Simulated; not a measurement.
# A hole started on one O atom in VCrO4 (Cmcm), part 2 of 3

Aim: find out whether an added hole stays on one O atom in VCrO4 (Cmcm) by distorting the lattice there, how its energy compares with the band edge, and how the answer depends on the level of theory. The model is a cell of 48 host atoms.

Plane-wave PAW DFT, PBEsol+U; relaxation of all atoms of a supercell at fixed charge in a uniform background; PAW set soft_1.

So far. Step 2 (Relaxation with the hole, PBEsol+U (6 eV)): The sizes of all changes add to about 1.2 μB, shared by more than 30 atoms in effect: the carrier has spread out.

## 3. The states that it is compared with

Its energy has a meaning only beside the cell without the carrier and the carrier left in the undistorted cell, under the same functional.

Times on 4 threads of Arm Neoverse V1, shared host:

| charge | start | kind | largest change of a moment (μB) | time |
| --- | --- | --- | --- | --- |
| 0 | ideal sites | relaxation | - | 60 s |
| +1 | the relaxed neutral cell | single point | 0.05 | 24 s |

## 4. States in the gap, PBEsol+U (6 eV)

A single point on the relaxed atoms asks for the levels and how far each is spread.

qp1_M1_trap.U6/input.yaml

```yaml
crystal:
  lattice:
    - [0.0, 8.27410841, 6.04108019]
    - [5.55936973, -2.3e-07, 6.04108051]
    - [5.55936973, 8.27410864, -3.2e-07]
  atoms:
    - { symbol: V, position: [0.051829, 0.697089, 0.303231] }
    - { symbol: V, position: [0.05189, 0.696852, 0.803222] }
    - { symbol: V, position: [0.551845, 0.196955, 0.303225] }
    - { symbol: V, position: [0.551834, 0.196926, 0.803341] }
    - { symbol: V, position: [0.447533, 0.803544, 0.196675] }
    - { symbol: V, position: [0.447653, 0.803373, 0.696697] }
    - { symbol: V, position: [0.9476, 0.3034, 0.196803] }
    - { symbol: V, position: [0.947635, 0.303539, 0.69676] }
    - { symbol: Cr, position: [-0.000253, 0.000193, -3.2e-05], spin: 3.0 }
    - { symbol: Cr, position: [-0.000315, 0.000168, 0.500033], spin: 3.0 }
    - { symbol: Cr, position: [0.499539, 0.500232, 0.000132], spin: 3.0 }
    - { symbol: Cr, position: [0.499802, 0.500155, 0.499935], spin: 3.0 }
    - { symbol: Cr, position: [0.249585, 0.250189, 0.250186], spin: -3.0 }
    - { symbol: Cr, position: [0.249806, 0.250093, 0.750011], spin: -3.0 }
    - { symbol: Cr, position: [0.749727, 0.750245, 0.249877], spin: -3.0 }
    - { symbol: Cr, position: [0.749682, 0.750145, 0.750064], spin: -3.0 }
    - { symbol: O, position: [0.253521, 0.997405, 0.268116] }
    - { symbol: O, position: [0.253613, 0.997166, 0.768183] }
    - { symbol: O, position: [0.753628, 0.497256, 0.268212] }
    - { symbol: O, position: [0.753594, 0.497346, 0.768264] }
    - { symbol: O, position: [0.245705, 0.503113, 0.231974] }
    - { symbol: O, position: [0.245955, 0.503028, 0.731789] }
    - { symbol: O, position: [0.745856, 0.003073, 0.231734] }
    - { symbol: O, position: [0.745759, 0.00301, 0.731847] }
    - { symbol: O, position: [0.480632, 0.268367, 0.49702] }
    - { symbol: O, position: [0.480302, 0.268383, 0.997293] }
    - { symbol: O, position: [0.980498, 0.768384, 0.497143] }
    - { symbol: O, position: [0.980506, 0.768448, 0.997019] }
    - { symbol: O, position: [0.018884, 0.231909, 0.002946] }
    - { symbol: O, position: [0.01891, 0.232048, 0.502942] }
    - { symbol: O, position: [0.518828, 0.732031, 0.002899] }
    - { symbol: O, position: [0.518974, 0.731915, 0.502848] }
    - { symbol: O, position: [0.116922, 0.35488, 0.14548] }
    - { symbol: O, position: [0.117148, 0.354814, 0.645264] }
    - { symbol: O, position: [0.616968, 0.854968, 0.145183] }
    - { symbol: O, position: [0.61709, 0.854749, 0.64527] }
    - { symbol: O, position: [0.103244, 0.86688, 0.133265] }
    - { symbol: O, position: [0.103101, 0.866732, 0.6334] }
    - { symbol: O, position: [0.603042, 0.366802, 0.133384] }
    - { symbol: O, position: [0.60322, 0.366752, 0.633397], spin: 1.0 }
    - { symbol: O, position: [0.382458, 0.145469, 0.354675] }
    - { symbol: O, position: [0.382527, 0.145431, 0.85467] }
    - { symbol: O, position: [0.882467, 0.645715, 0.354534] }
    - { symbol: O, position: [0.88242, 0.645488, 0.854698] }
    - { symbol: O, position: [0.39648, 0.633659, 0.36645] }
    - { symbol: O, position: [0.396292, 0.633527, 0.866559] }
    - { symbol: O, position: [0.896235, 0.133613, 0.366709] }
    - { symbol: O, position: [0.896314, 0.133599, 0.866528] }
  host:
    repeats: [1, 1, 1]
    atoms:
      - { symbol: V, position: [0.05276, 0.69724, 0.30276] }
      - { symbol: V, position: [0.05276, 0.69724, 0.80276] }
      # ... 46 more atoms of the perfect host
total_charge: 1
basis:
  ecutwfc: 420
  xc_grid: 2
hamiltonian:
  xc: pbesol
  hubbard:
    sites: [{ species: V, l: d, u_eff: 6.0 }, { species: Cr, l: d, u_eff: 6.0 }]
    projectors: ortho-atomic
  pseudopotentials: { kind: paw, paw: { folder: soft_1 }, xc_functional: pbe }
kpoints:
  mp_grid: { grid: [1, 1, 1] }
magnetization:
  spin_polarized: true
  initial_magnetization: 1
  spin_locking: { lock_magnetization: hard }
scf:
  occupations: { method: fixed }
  max_iter: 100
output:
  forces: true
  charged_corrections:
    epsilon: [5.36, 5.4, 4.98]
    static_epsilon: [10.13, 9.59, 8.31]
    defect_position: [0.602867, 0.366894, 0.633106]
  eigenvalues: true
  eigenstates: { localisation: true }
  populations: true
  efg: {}
  write_density: true
  write_potential: true
  volumetric_format: npy
checkpoint:
  read: "../qp1_M1_trap.U6relax.run"
  write: "../qp1_M1_trap.U6.run"
  compress: false
  write_wavefunctions: true
  write_every: 100000
```

Launch:

```
dft run input.yaml --threads 4 --pin off --max-ram 9420MiB --backend cpu --events-out ev --progress --plain --runs-dir out
```

Numbers of over 12 decimals in the logs are rounded to 6 here.

Output:

```text
[...]
Crystal: 48 atoms, lattice volume = 555.765 Å³
Basis set: ecut = 420 eV, 10849 PW (Γ), exchange–correlation on 144×120×144 points (8 copies of the dense FFT grid, shifted against one another)
Bands: 252, of which v1, the nominal top of the filled ones, is band 204 counted from 1 (203 counted from 0)
Symmetry: 1 space group operations
[...]
k-points: 1
[...]
Stability of the state it starts from, as read at its close in the collinear treatment: not read negative (Ritz values of 1 − χ₀K, real part plus size of imaginary part, from 0.36 to 0.38, by its mixing steps under no symmetry); [...]
Starting moments: Σ|m| = 25 μB on 9 of 48 sites; this step starts from the density that it was given
[...]
iter 1 solved again at ethr=2.31e-9 eV; its pass at ethr=2.16e-11 eV (dr2=9.42e-6 eV) is discarded
[...]
SCF iter   5: F=-67774.611429 eV  HF=-67774.611429 eV  |F-HF|=1.30e-8  |Δ(HF+E_count)|=   5.21e-8  Δρ=1.65e-6 (↑1.28e-6 ↓1.65e-6)  dr2=3.46e-8  dr2_m=3.43e-9  M=1.000 μB ∫|m|=26.933 μB  ethr=2.46e-11  ⟨swp⟩=10.0  Hψ=3213  notcnv=0
SCF 1 converged in 5 iterations: F = -67774.611429 eV  dr2 = 3.46e-8
[...]
SCF converged after 5 iterations
[...]
Magnetization: 1.0000 μB (204.0000 up, 203.0000 down)
Absolute magnetization: 27.0146 μB (∫|ρ↑−ρ↓|, with the PAW one-centre terms)
[...]
Per-site moments (μB) at R_I (Å): [(-0.016997, 0.681859), (-0.017177, 0.681925), (-0.017084, 0.681889), [... 45 left out ...]
[...]
atom  32  O  V_zz =    -3.686646   η = 0.5296   by run symmetry: allowed
[...]
atom  40  O  V_zz =    +2.842030   η = 0.0139   by run symmetry: allowed
[...]
atom  42  O  V_zz =    +2.929502   η = 0.1522   by run symmetry: allowed
[...]
atom  46  O  V_zz =    +2.845953   η = 0.0117   by run symmetry: allowed
[...]
atom  47  O  V_zz =    +2.846334   η = 0.0119   by run symmetry: allowed
[...]
F Makov-Payne    = n/a  (the rows are of the electrons' constant alone; dft place-levels tells what screens the charge)
[...]
--- Band table (eV) ---
[...]
Occupation matrices written to <dir>
--- Löwdin populations: 48 sites ---
  site symbol       q [e]    m [muB]
     0      V     11.3912    -0.0307
     1      V     11.3912    -0.0310
  [... 1 atom left out ...]
     3      V     11.3912    -0.0320
  [... 7 atoms left out ...]
    11     Cr     12.6109     2.9876
  [... 6 atoms left out ...]
    18      O      6.7198     0.0617
  [... 4 atoms left out ...]
    23      O      6.7195     0.0626
  [... 1 atom left out ...]
    25      O      6.7196     0.0625
  [... 5 atoms left out ...]
    31      O      6.7198     0.0620
  [... 7 atoms left out ...]
    39      O      6.5937    -0.0259
  [... 1 atom left out ...]
    41      O      6.5917     0.0564
  [... 3 atoms left out ...]
    45      O      6.5936    -0.0264
    46      O      6.5935    -0.0265
  [... 1 atom left out ...]
  spilling = 0.004826 (of n_electrons = 407.000000)
[key lines of the parts left out:]
Free energy (F): -67774.611429 eV
Fermi energy:    6.470676 (↑ 6.382381, ↓ 6.470676) eV
```

Run time: 16 s. Hardware: 4 threads of Arm Neoverse V1, shared host; peak memory 1.2 GiB.

Reading the cycles: dr2 is the Hartree energy of the density residual (eV), the measure of convergence; HF is the Harris–Foulkes estimate of the energy, which meets the free energy F at convergence.

From eigenstates.tsv, first k-point; energies on the run's zero. The participation number counts the atoms that a state is spread over, of 48; bands count from 0.

| spin | band | energy (eV) | occupation | participation | largest share on | share |
| --- | --- | --- | --- | --- | --- | --- |
| down | 197 | 5.972 | 1.00 | 18.1 | O17 | 0.06 |
| down | 198 | 6.218 | 1.00 | 31.4 | O41 | 0.04 |
| down | 199 | 6.268 | 1.00 | 33.6 | O37 | 0.05 |
| down | 200 | 6.369 | 1.00 | 26.3 | O35 | 0.05 |
| down | 201 | 6.470 | 1.00 | 14.7 | Cr15 | 0.11 |
| down | 202 | 6.471 | 1.00 | 14.7 | Cr13 | 0.12 |
| down | 203 | 6.542 | 0.00 | 25.8 | O24 | 0.05 |
| down | 204 | 9.440 | 0.00 | 17.6 | Cr14 | 0.09 |
| down | 205 | 9.675 | 0.00 | 14.3 | Cr14 | 0.15 |
| down | 206 | 9.676 | 0.00 | 14.4 | Cr16 | 0.15 |
| down | 207 | 9.677 | 0.00 | 18.2 | Cr15 | 0.10 |
| up | 198 | 6.149 | 1.00 | 29.2 | O48 | 0.05 |
| up | 199 | 6.165 | 1.00 | 31.4 | O36 | 0.05 |
| up | 200 | 6.335 | 1.00 | 21.6 | O37 | 0.07 |
| up | 201 | 6.358 | 1.00 | 15.7 | Cr10 | 0.12 |
| up | 202 | 6.361 | 1.00 | 15.6 | Cr9 | 0.12 |
| up | 203 | 6.382 | 1.00 | 26.1 | O29 | 0.05 |
| up | 204 | 9.483 | 0.00 | 17.5 | Cr10 | 0.09 |
| up | 205 | 9.681 | 0.00 | 17.5 | Cr10 | 0.10 |
| up | 206 | 9.701 | 0.00 | 14.9 | Cr10 | 0.14 |
| up | 207 | 9.701 | 0.00 | 14.9 | Cr12 | 0.13 |
| up | 208 | 9.763 | 0.00 | 19.9 | Cr9 | 0.10 |

Under PBEsol+U (6 eV) at the zone centre alone, the highest filled state is spin down, spread over 15 of 48 atoms, and the lowest empty one, 0.07 eV above it, is spin down, spread over 26 of 48 atoms.

Löwdin populations of the atoms near the centre, and their excess over far atoms of the same element, which can also hold differences between inequivalent host sites (the log counts sites from 0):

| atom | distance from the centre (Å) | electrons | excess |
| --- | --- | --- | --- |
| O40 | 0.01 | 6.594 | -0.059 |
| V4 | 1.66 | 11.391 | 0.000 |
| Cr12 | 1.96 | 12.611 | -0.003 |
| O42 | 2.67 | 6.592 | -0.061 |
| O19 | 2.78 | 6.720 | 0.067 |
| O32 | 2.78 | 6.720 | 0.067 |
| O47 | 2.81 | 6.594 | -0.059 |
| O46 | 2.81 | 6.594 | -0.059 |

Spin density in the bc plane at fractional x = 0.603, through the centre, with atoms of V and O within 0.45 Å of it.

Values in e/Å³, 13 rows by 16 columns, each cell a mean:
```
 0.00  0.00  0.00  0.01  0.00  0.03  0.18  0.29  0.20  0.06  0.01  0.03  0.01 -0.01  0.00  0.00
 0.00  0.00  0.00  0.00  0.00  0.01  0.05  0.09  0.07  0.06  0.00 -0.03 -0.04 -0.04 -0.02  0.00
 0.00  0.00 -0.01 -0.02  0.00  0.00  0.00  0.01  0.02  0.01  0.00 -0.03 -0.06 -0.06 -0.03 -0.01
 0.00  0.00 -0.01  0.00  0.00 -0.01  0.00  0.00  0.00  0.00  0.00  0.00  0.00  0.03  0.01  0.00
 0.00  0.00  0.00  0.00  0.00 -0.03 -0.03  0.00  0.00  0.00  0.00  0.00  0.00  0.05  0.05  0.00
 0.00  0.00  0.00  0.00  0.00 -0.01 -0.02  0.00  0.01  0.00  0.00  0.00  0.00  0.00  0.01  0.00
 0.00  0.00  0.00  0.00  0.00  0.04  0.14  0.23  0.14  0.03  0.01  0.03  0.00  0.00  0.00  0.00
 0.00  0.00  0.00  0.01  0.01  0.02  0.12  0.18  0.13  0.07  0.01  0.01  0.00 -0.02 -0.01  0.00
 0.00  0.00 -0.01 -0.01  0.00  0.00  0.02  0.04  0.04  0.03  0.00 -0.04 -0.07 -0.07 -0.03 -0.01
 0.00  0.00 -0.01 -0.01  0.00  0.00  0.00  0.00  0.00  0.00  0.00 -0.01 -0.02 -0.02 -0.02 -0.01
 0.00  0.00  0.00  0.00  0.00 -0.02  0.00  0.00  0.00  0.00  0.00  0.00  0.01  0.06  0.04  0.00
 0.00  0.00  0.00  0.00  0.00 -0.03 -0.06 -0.01  0.00  0.00  0.00  0.00  0.00  0.02  0.02  0.00
 0.00  0.00  0.00  0.00  0.00  0.02  0.05  0.06  0.04  0.01  0.01  0.01  0.00  0.00  0.00  0.00
```
Columns run along b (8.2 Å), rows up along c (10.0 Å). Atoms in or near the plane, at fractional coordinates: V at (0.20, 0.30), V at (0.20, 0.80), O at (0.85, 0.15), O at (0.85, 0.65), O at (0.37, 0.13), O at (0.37, 0.63).

Electrostatic potential energy in the bc plane at fractional x = 0.603, through the centre, with atoms of V and O within 0.45 Å of it. With pseudopotentials it is smooth inside the atoms' cores, unlike the true potential.

Ten even steps from '_' (-33 eV) to '@' (14 eV), each cell a mean:
```
@@@@@@@@@@@@@@@@%%**====**%%%%##++##@@@@@@@@@@
@@@@@@@@@@@@@@@@%%**==--++##%%%%++**%%@@@@@@@@
@@%%######%%@@@@@@%%**++**##%%%%%%##%%%%@@@@@@
%%##==::--++%%@@@@@@%%%%%%%%%%%%%%%%##%%%%@@@@
%%##::____..++%%@@@@@@@@@@@@@@@@%%%%%%%%%%@@@@
@@%%==______::##@@@@@@@@@@@@@@@@@@%%%%%%@@@@@@
@@@@##--..__--**##@@@@@@@@@@@@@@@@%%++==**@@@@
@@@@@@%%**++++....==%%@@@@@@@@@@%%%%::__..++@@
@@@@@@@@@@%%##..____++@@@@@@@@%%%%%%==____::%%
@@@@@@@@@@@@@@++....==@@@@@@@@@@%%%%##++--++@@
@@@@@@@@@@@@@@@@##**##@@@@@@@@@@@@%%%%%%%%@@@@
@@@@@@@@@@@@@@@@%%######%%@@@@%%%%%%@@@@@@@@@@
@@@@@@@@@@@@@@@@%%**====**%%%%##++##@@@@@@@@@@
@@@@@@@@@@@@@@@@%%**==--++##%%%%++**%%@@@@@@@@
@@%%######%%@@@@@@%%**++**##%%%%%%##%%%%@@@@@@
%%##==::--++%%@@@@@@%%%%%%%%%%%%%%%%##%%%%@@@@
%%##::____..++%%@@@@@@@@@@@@@@@@%%%%%%%%%%@@@@
@@%%==______::##@@@@@@@@@@@@@@@@@@%%%%%%%%@@@@
@@@@##--..__--**##@@@@@@@@@@@@@@@@%%++==**@@@@
@@@@@@%%**++++....==%%@@@@@@@@@@%%%%::__..++@@
@@@@@@@@@@%%##..____++@@@@@@@@%%%%%%==____::%%
@@@@@@@@@@@@@@++....==@@@@@@@@@@%%%%##++--++@@
@@@@@@@@@@@@@@@@##**##@@@@@@@@@@@@%%%%%%%%@@@@
@@@@@@@@@@@@@@@@%%######%%@@@@%%%%%%@@@@@@@@@@
```
Columns run along b (8.2 Å; values clipped at the 3rd and 97th percentile), rows up along c (10.0 Å). Atoms in or near the plane, at fractional coordinates: V at (0.20, 0.30), V at (0.20, 0.80), O at (0.85, 0.15), O at (0.85, 0.65), O at (0.37, 0.13), O at (0.37, 0.63).

[end of part 2 of 3]

[Logs are printed without paths, hosts, clocks, repeated set-up lines and the standing remarks that a program may print on its own settings, such as how far it seeks lower states.]

[Hosts, paths, dates, database ids (printed as entryN), source tags and the programs' standing remarks are cut or masked in the printed files.]

[For some hosts the program warned that the k-mesh of the response run may be too coarse for force constants and the static dielectric constant; such warnings are not shown here.]
